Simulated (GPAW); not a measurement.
**Te K-edge XANES of Bi2TeO2 (C2)**

Aim: the dependence of the Te K near-edge features of Bi2TeO2 (C2) on volume.

Program: GPAW 26.7.0. Level of theory: X-ray absorption from dipole matrix elements to empty bands, plane-wave PAW LDA, without spin-orbit coupling. Results are calculated unless marked as measured.

### Step 1. The starting structure

The structure is orthorhombic, space group Fmm2 (No. 42). Conventional cell: a = 5.641 Å, b = 12.746 Å, c = 5.641 Å, α = 90.00°, β = 90.00°, γ = 90.00°. Nearest to Bi lie 4 O at 2.34 Å and 4 Te at 3.42 to 3.45 Å. Nearest to Te lie 8 Bi at 3.42 to 3.45 Å. Nearest to O lie 4 Bi at 2.34 Å. Farther neighbours and most contacts between anions are not listed. That group holds within 0.01 Å; judged at 0.001 Å it is C2 (No. 5).

Coordinates:

```cif
data_structure
_symmetry_space_group_name_H-M 'Fmm2'
_symmetry_Int_Tables_number 42
_cell_length_a 5.6411
_cell_length_b 12.7456
_cell_length_c 5.6410
_cell_angle_alpha 90.000
_cell_angle_beta 90.000
_cell_angle_gamma 90.000
_cell_volume 405.58
loop_
_atom_site_label
_atom_site_type_symbol
_atom_site_symmetry_multiplicity
_atom_site_Wyckoff_symbol
_atom_site_fract_x
_atom_site_fract_y
_atom_site_fract_z
_atom_site_occupancy
Bi1 Bi 8 c 0.00000 0.34607 0.99901 1
Te1 Te 4 a 0.50000 0.00000 0.49559 1
O1 O 8 b 0.25000 0.25000 0.74803 1
```

### Step 2. The field without a hole

The ground state comes first: it tells whether the system has a gap, which decides how the excited electron is treated.

File scf.py:

```python
import numpy as np
from ase import Atoms
from ase.parallel import parprint, paropen
from gpaw import GPAW, PW, FermiDirac, Mixer, MixerDif, setup_paths
from gpaw.test import gen
setup_paths.insert(0, '.')
gen('Te', name='nch1s', xcname='LDA', corehole=(1, 0, 0), write_xml=True)
from gpaw.mpi import world
world.barrier()

atoms = Atoms('Bi2TeO2',
    cell=[[2.82056338, -2.82048611, 0],
     [2.82056338, 2.82048611, 0],
     [-2.81149471, 0, 6.37278974]],
    scaled_positions=[[0.34474649, 0.34671675, 0.69213103],
     [0.65328325, 0.65525351, 0.30786897],
     [0.99558864, 0.00441136, 0],
     [0.24803162, 0.75196838, 0.5],
     [0.74818802, 0.25181198, 0.5]],
    pbc=True)
atoms.calc = calc = GPAW(legacy_gpaw=True, mode=PW(500), xc='LDA', setups={2: 'nch1s'},
    kpts={'size': (7, 7, 4), 'gamma': True}, occupations=FermiDirac(0.05),
    charge=0, mixer=Mixer(0.1, 5, 50), maxiter=150,
    convergence={'density': 0.0001}, txt='scf.txt')
energy = atoms.get_potential_energy() + calc.get_reference_energy()
ef = calc.get_fermi_level()
out = dict(energy=energy, fermi=ef, forces=atoms.get_forces().tolist())
parprint(f'all-electron energy {energy:.4f} eV, Fermi level {ef:.4f} eV')
ev = np.array([[calc.get_eigenvalues(k, s) for k in range(len(calc.get_ibz_k_points()))] for s in range(calc.get_number_of_spins())])
out['homo'], out['lumo'], out['counts'] = ev[ev < ef].max(), ev[ev > ef].min(), sorted(set((ev < ef).sum((0, 2)).tolist()))
out['filled'] = (ev[:, 0] < ef).sum(1).tolist()
import json
with paropen('out.json', 'w') as f:
    json.dump(out, f)
```

Launch:

```console
> OMP_NUM_THREADS=1 mpirun -n 2 gpaw python scf.py
```

Numbers of over 12 decimals in the logs are rounded to 6 here.

The log of the run:

```text
Input parameters:
  convergence: {density: 0.0001}
  kpts: {gamma: True,
         size: (7, 7, 4)}
  maxiter: 150
  mixer: {backend: pulay,
          beta: 0.1,
          method: separate,
          nmaxold: 5,
          weight: 50}
  mode: {ecut: 500.0,
         name: pw}
  occupations: {fixmagmom: False,
                name: fermi-dirac,
                width: 0.05}
  setups: {2: nch1s}

Initialize ...

[... PAW data sets ...]

Reference energy: -1357770.007629  # eV

Spin-paired calculation

[... convergence settings ...]
Symmetries present (total): 2
  [... symmetry matrices ...]

196 k-points: 7 x 7 x 4 Monkhorst-Pack grid + [0.000000,0.000000,1/8]
60 k-points in the irreducible part of the Brillouin zone
       k-points in crystal coordinates                weights
   0:     0.00000000    0.00000000    0.00000000          1/196
   1:     0.00000000    0.00000000    0.25000000          2/196
   2:     0.00000000    0.00000000    0.50000000          1/196
   3:     0.14285714   -0.14285714    0.00000000          2/196
   4:     0.14285714   -0.14285714    0.25000000          4/196
   5:     0.14285714   -0.14285714    0.50000000          2/196
   6:     0.14285714    0.00000000   -0.25000000          4/196
   7:     0.14285714    0.00000000    0.00000000          4/196
   8:     0.14285714    0.00000000    0.25000000          4/196
   9:     0.14285714    0.00000000    0.50000000          4/196
          ...
  59:     0.42857143    0.42857143    0.50000000          2/196

Wave functions: Plane wave expansion
  Cutoff energy: 500.000 eV
  Number of coefficients (min, max): 2565, 2588
  Pulay-stress correction: 0.000000 eV/Ang^3 (de/decut=0.000000)
  Using FFTW library
  Wavefunction extrapolation:
    Improved wavefunction reuse through dual PAW basis

Occupation numbers: Fermi-Dirac:
  width: 0.0500  # eV

Eigensolver
   Davidson(niter=2)

Densities:
  Coarse grid: 21*21*36 grid
  Fine grid: 42*42*72 grid
  Total Charge: 0.000000

Density mixing:
  Method: separate
  Backend: pulay
  Linear mixing parameter: 0.1
  old densities: 5
  Width of damping distribution: 1.1
  Damping of long wavelength oscillations: 50

[... Hamiltonian set-up ...]
Number of atoms: 5
Number of atomic orbitals: 30
Number of bands in calculation: 30
Number of valence electrons: 48
Bands to converge: occupied

... initialized

Initializing position-dependent things.

Density initialized from atomic densities
Creating initial wave functions:
  30 bands from LCAO basis set

         Bi
             O

            O   Bi

              Te

Atomic positions and initial magnetic moments

Positions:
   0 Bi     0.004393    0.005557    4.410806    ( 0.0000,  0.0000,  0.0000)
   1 Bi     2.825239    0.005557    1.961984    ( 0.0000,  0.0000,  0.0000)
   2 Te     2.820563   -2.795602    0.000000    ( 0.0000,  0.0000,  0.0000)
   3 O      1.414816    1.421347    3.186395    ( 0.0000,  0.0000,  0.0000)
   4 O      1.414816   -1.400022    3.186395    ( 0.0000,  0.0000,  0.0000)

Unit cell:
           periodic     x           y           z      points  spacing
  1. axis:    yes    2.820563   -2.820486    0.000000    21     0.1813
  2. axis:    yes    2.820563    2.820486    0.000000    21     0.1813
  3. axis:    yes   -2.811495    0.000000    6.372790    36     0.1770

  Lengths:   3.988824   3.988824   6.965411
  Angles:  106.583840 106.583840  89.998430

Effective grid spacing dv^(1/3) = 0.1855

iter:   1   -33.924386
iter:   2   -31.881873   -1.36  -1.02
iter:   3   -30.602275   -1.43  -1.14
iter:   4   -30.643388   -2.12  -1.41
iter:   5   -30.622218   -3.60  -1.60
iter:   6   -30.632149c  -4.51  -1.61
iter:   7   -30.424928   -2.16  -1.60
iter:   8   -30.417786   -3.33  -2.39
iter:   9   -30.415129c  -4.23  -2.64
iter:  10   -30.415144c  -5.92  -2.93
iter:  11   -30.415246c  -5.15  -2.87
iter:  12   -30.415274c  -5.68  -3.34
iter:  13   -30.415282c  -7.09  -3.48
iter:  14   -30.415263c  -6.30  -3.44
iter:  15   -30.415270c  -5.93  -3.43
iter:  16   -30.415277c  -6.41  -3.74
iter:  17   -30.415261c  -6.90  -3.79
iter:  18   -30.415253c  -7.40c -3.85
iter:  19   -30.415255c  -6.86  -3.95
iter:  20   -30.415256c  -8.08c -4.52c

Converged after 20 iterations.

Dipole moment: (-0.000000, -0.724716, -0.000000) |e|*Ang

Energy contributions relative to reference atoms: (reference = -1357770.007629)

Kinetic:        +53.287489
Potential:      -49.546082
External:        +0.000000
XC:             -31.207243
Entropy (-ST):   -0.004241
Local:           -2.947300
SIC:             +0.000000
--------------------------
Free energy:    -30.417377
Extrapolated:   -30.415256

Showing only first 2 kpts
 Kpt  Band  Eigenvalues  Occupancy
  0    22      6.16956    2.00000
  0    23      6.17109    2.00000
  0    24      7.17376    1.99019
  0    25     10.70873    0.00000

  1    22      6.38199    2.00000
  1    23      6.38336    2.00000
  1    24      7.50302    0.43747
  1    25      9.88448    0.00000

Fermi level: 7.43937

No gap
No difference between direct/indirect transitions

Forces in eV/Ang:
  0 Bi   -0.00138   -0.00229   -0.15935
  1 Bi    0.00138   -0.00229    0.15935
  2 Te    0.00000   -0.01462    0.00000
  3 O     0.00000    0.01334    0.00000
  4 O     0.00000    0.00593    0.00000
Scalar-relativistic atomic LDA calculation for Te (Tellurium, Z=52)
Core hole in 1s state (1s occupation: 2.0)
750 radial gridpoints.
|------------------------------------------------|
|------------------------------------------------|
[... the atom generator's iteration count ...]

Energy contributions:
-------------------------
Kinetic:    +7100.534129
XC:          -169.800295
Potential: -13716.036721
-------------------------
Total:      -6785.302887

state      eigenvalue         ekin         rmax
-----------------------------------------------
1s^2.0 : -1159.499364  1477.979927        0.018
2s^2.0 :  -177.914127   308.802860        0.102
2p^6.0 :  -159.964965   291.747787        0.081
3s^2.0 :   -35.388430    89.168305        0.293
3p^6.0 :   -29.529919    82.706717        0.286
3d^10.0:   -20.591878    75.475207        0.238
4s^2.0 :    -6.020315    25.005627        0.701
4p^6.0 :    -4.197418    21.412968        0.737
4d^10.0:    -1.532718    15.146638        0.811
5s^2.0 :    -0.563619     3.926703        1.785
5p^4.0 :    -0.224650     2.336002        2.157
-----------------------------------------------
(units: Bohr and Hartree)

Generating PAW setup
Kinetic energy of the core from tauc = 7301.608833
Cutoffs:
rc(s)=2.230
rc(p)=2.260
rc(d)=2.340
rc(vbar)=2.160
rc(comp)=2.160
rc(nct)=2.340

Kinetic energy of the core states: 7083.336716
Charge: 0.0
Core electrons: 46.0
Valence electrons: 6.0
Pseudo-core charge: 1.904437
Shape function alpha=2.143
Pseudo-electron charge 8.604208
state    eigenvalue         norm
--------------------------------
5s(2) :    -0.563619     1.261507
*s    :     0.436381
5p(4) :    -0.224650     1.044190
*p    :     0.775350
*d    :     0.000000
--------------------------------

Diagonalizing with gridspacing h=0.050

state   all-electron     PAW
-------------------------------
5s:      -0.563619    -0.566817
5p:      -0.224650    -0.225887
*d:                    0.033165
*f:                    0.071329
-------------------------------
all-electron energy -1357800.4229 eV, Fermi level 7.4394 eV
```

It took 69 s on 2 MPI ranks of Arm Neoverse V1, shared host; peak memory 0.25 GiB.

The mesh shows no gap, so the system is treated as a metal and the core electron is put at the Fermi level (neutral cell).

### Step 3. Supercell without a hole, the energy reference

The photon energy needs a difference of total energies, so the cell and mesh of the coming hole run are first run without a hole.

Changes to scf.py since step 2:

```diff
@@ -10,14 +10,19 @@
 
-atoms = Atoms('Bi2TeO2',
-    cell=[[2.82056338, -2.82048611, 0],
-     [2.82056338, 2.82048611, 0],
-     [-2.81149471, 0, 6.37278974]],
-    scaled_positions=[[0.34474649, 0.34671675, 0.69213103],
-     [0.65328325, 0.65525351, 0.30786897],
-     [0.99558864, 0.00441136, 0],
-     [0.24803162, 0.75196838, 0.5],
-     [0.74818802, 0.25181198, 0.5]],
+atoms = Atoms('Bi4Te2O4',
+    cell=[[0, 5.64097222, 0],
+     [-5.64112676, 0, 0],
+     [0.00906866, -2.82048611, 6.37278974]],
+    scaled_positions=[[0.34705064, 0.0003339, 0.69213103],
+     [0.84705065, 0.5003339, 0.69213103],
+     [0.15491962, 0.4996661, 0.30786897],
+     [0.65491961, 0.9996661, 0.30786897],
+     [0.50441136, 0.5, 0],
+     [0.00441136, 0, 0],
+     [0.50196838, 0.75, 0.5],
+     [0.00196839, 0.25, 0.5],
+     [0.00181198, 0.75, 0.5],
+     [0.50181198, 0.25, 0.5]],
     pbc=True)
-atoms.calc = calc = GPAW(legacy_gpaw=True, mode=PW(500), xc='LDA', setups={2: 'nch1s'},
-    kpts={'size': (7, 7, 4), 'gamma': True}, occupations=FermiDirac(0.05),
+atoms.calc = calc = GPAW(legacy_gpaw=True, mode=PW(500), xc='LDA', setups={4: 'nch1s'},
+    kpts={'size': (3, 3, 3), 'gamma': True}, occupations=FermiDirac(0.1),
     charge=0, mixer=Mixer(0.1, 5, 50), maxiter=150,
```

The log of the run:

```text
Input parameters:
  convergence: {density: 0.0001}
  kpts: {gamma: True,
         size: (3, 3, 3)}
  maxiter: 150
  mixer: {backend: pulay,
          beta: 0.1,
          method: separate,
          nmaxold: 5,
          weight: 50}
  mode: {ecut: 500.0,
         name: pw}
  occupations: {fixmagmom: False,
                name: fermi-dirac,
                width: 0.1}
  setups: {4: nch1s}

Initialize ...

[...]
<dir> UserWarning: Initial realspace grid (30,30,36) inconsistent with symmetries.
  warnings.warn(
<dir> UserWarning: Using symmetrized grid: (36,30,36).

  warnings.warn('Using symmetrized grid: ({},{},{}).\n'.format(*N_c))
<dir> UserWarning: Initial realspace grid (30,30,36) inconsistent with symmetries.
  warnings.warn(
<dir> UserWarning: Using symmetrized grid: (36,30,36).

  warnings.warn('Using symmetrized grid: ({},{},{}).\n'.format(*N_c))
all-electron energy -2715600.8854 eV, Fermi level 7.2747 eV
[key lines of the parts left out:]
Converged after 17 iterations.
Dipole moment: (-0.000000, -1.953260, -0.000000) |e|*Ang
Free energy:    -60.890251
Fermi level: 7.27472
```

Elapsed: 53 s, on 2 MPI ranks; peak memory 0.29 GiB.

Reference energy: -2715600.885 eV with the cores included.

(Continued in part 2 of 3.)

[Banner, clock and machine lines of the logs are left out without a mark of their own.]

[Logs are printed without paths, hosts, clocks, repeated set-up lines and the standing remarks that a program may print on its own settings, such as how far it seeks lower states.]

[Hosts, paths, dates, database ids (printed as entryN), source tags and the programs' standing remarks are cut or masked in the printed files.]

[Lists of maxima count a maximum above −3 eV only where it reaches 4 % of the highest in the window and stands out from its surroundings by 2 % of it (1.5 % where it reaches 55 %); shoulders and weaker maxima are passed over, and of the rest the first, up to two pre-edge ones and the few strongest are named.]
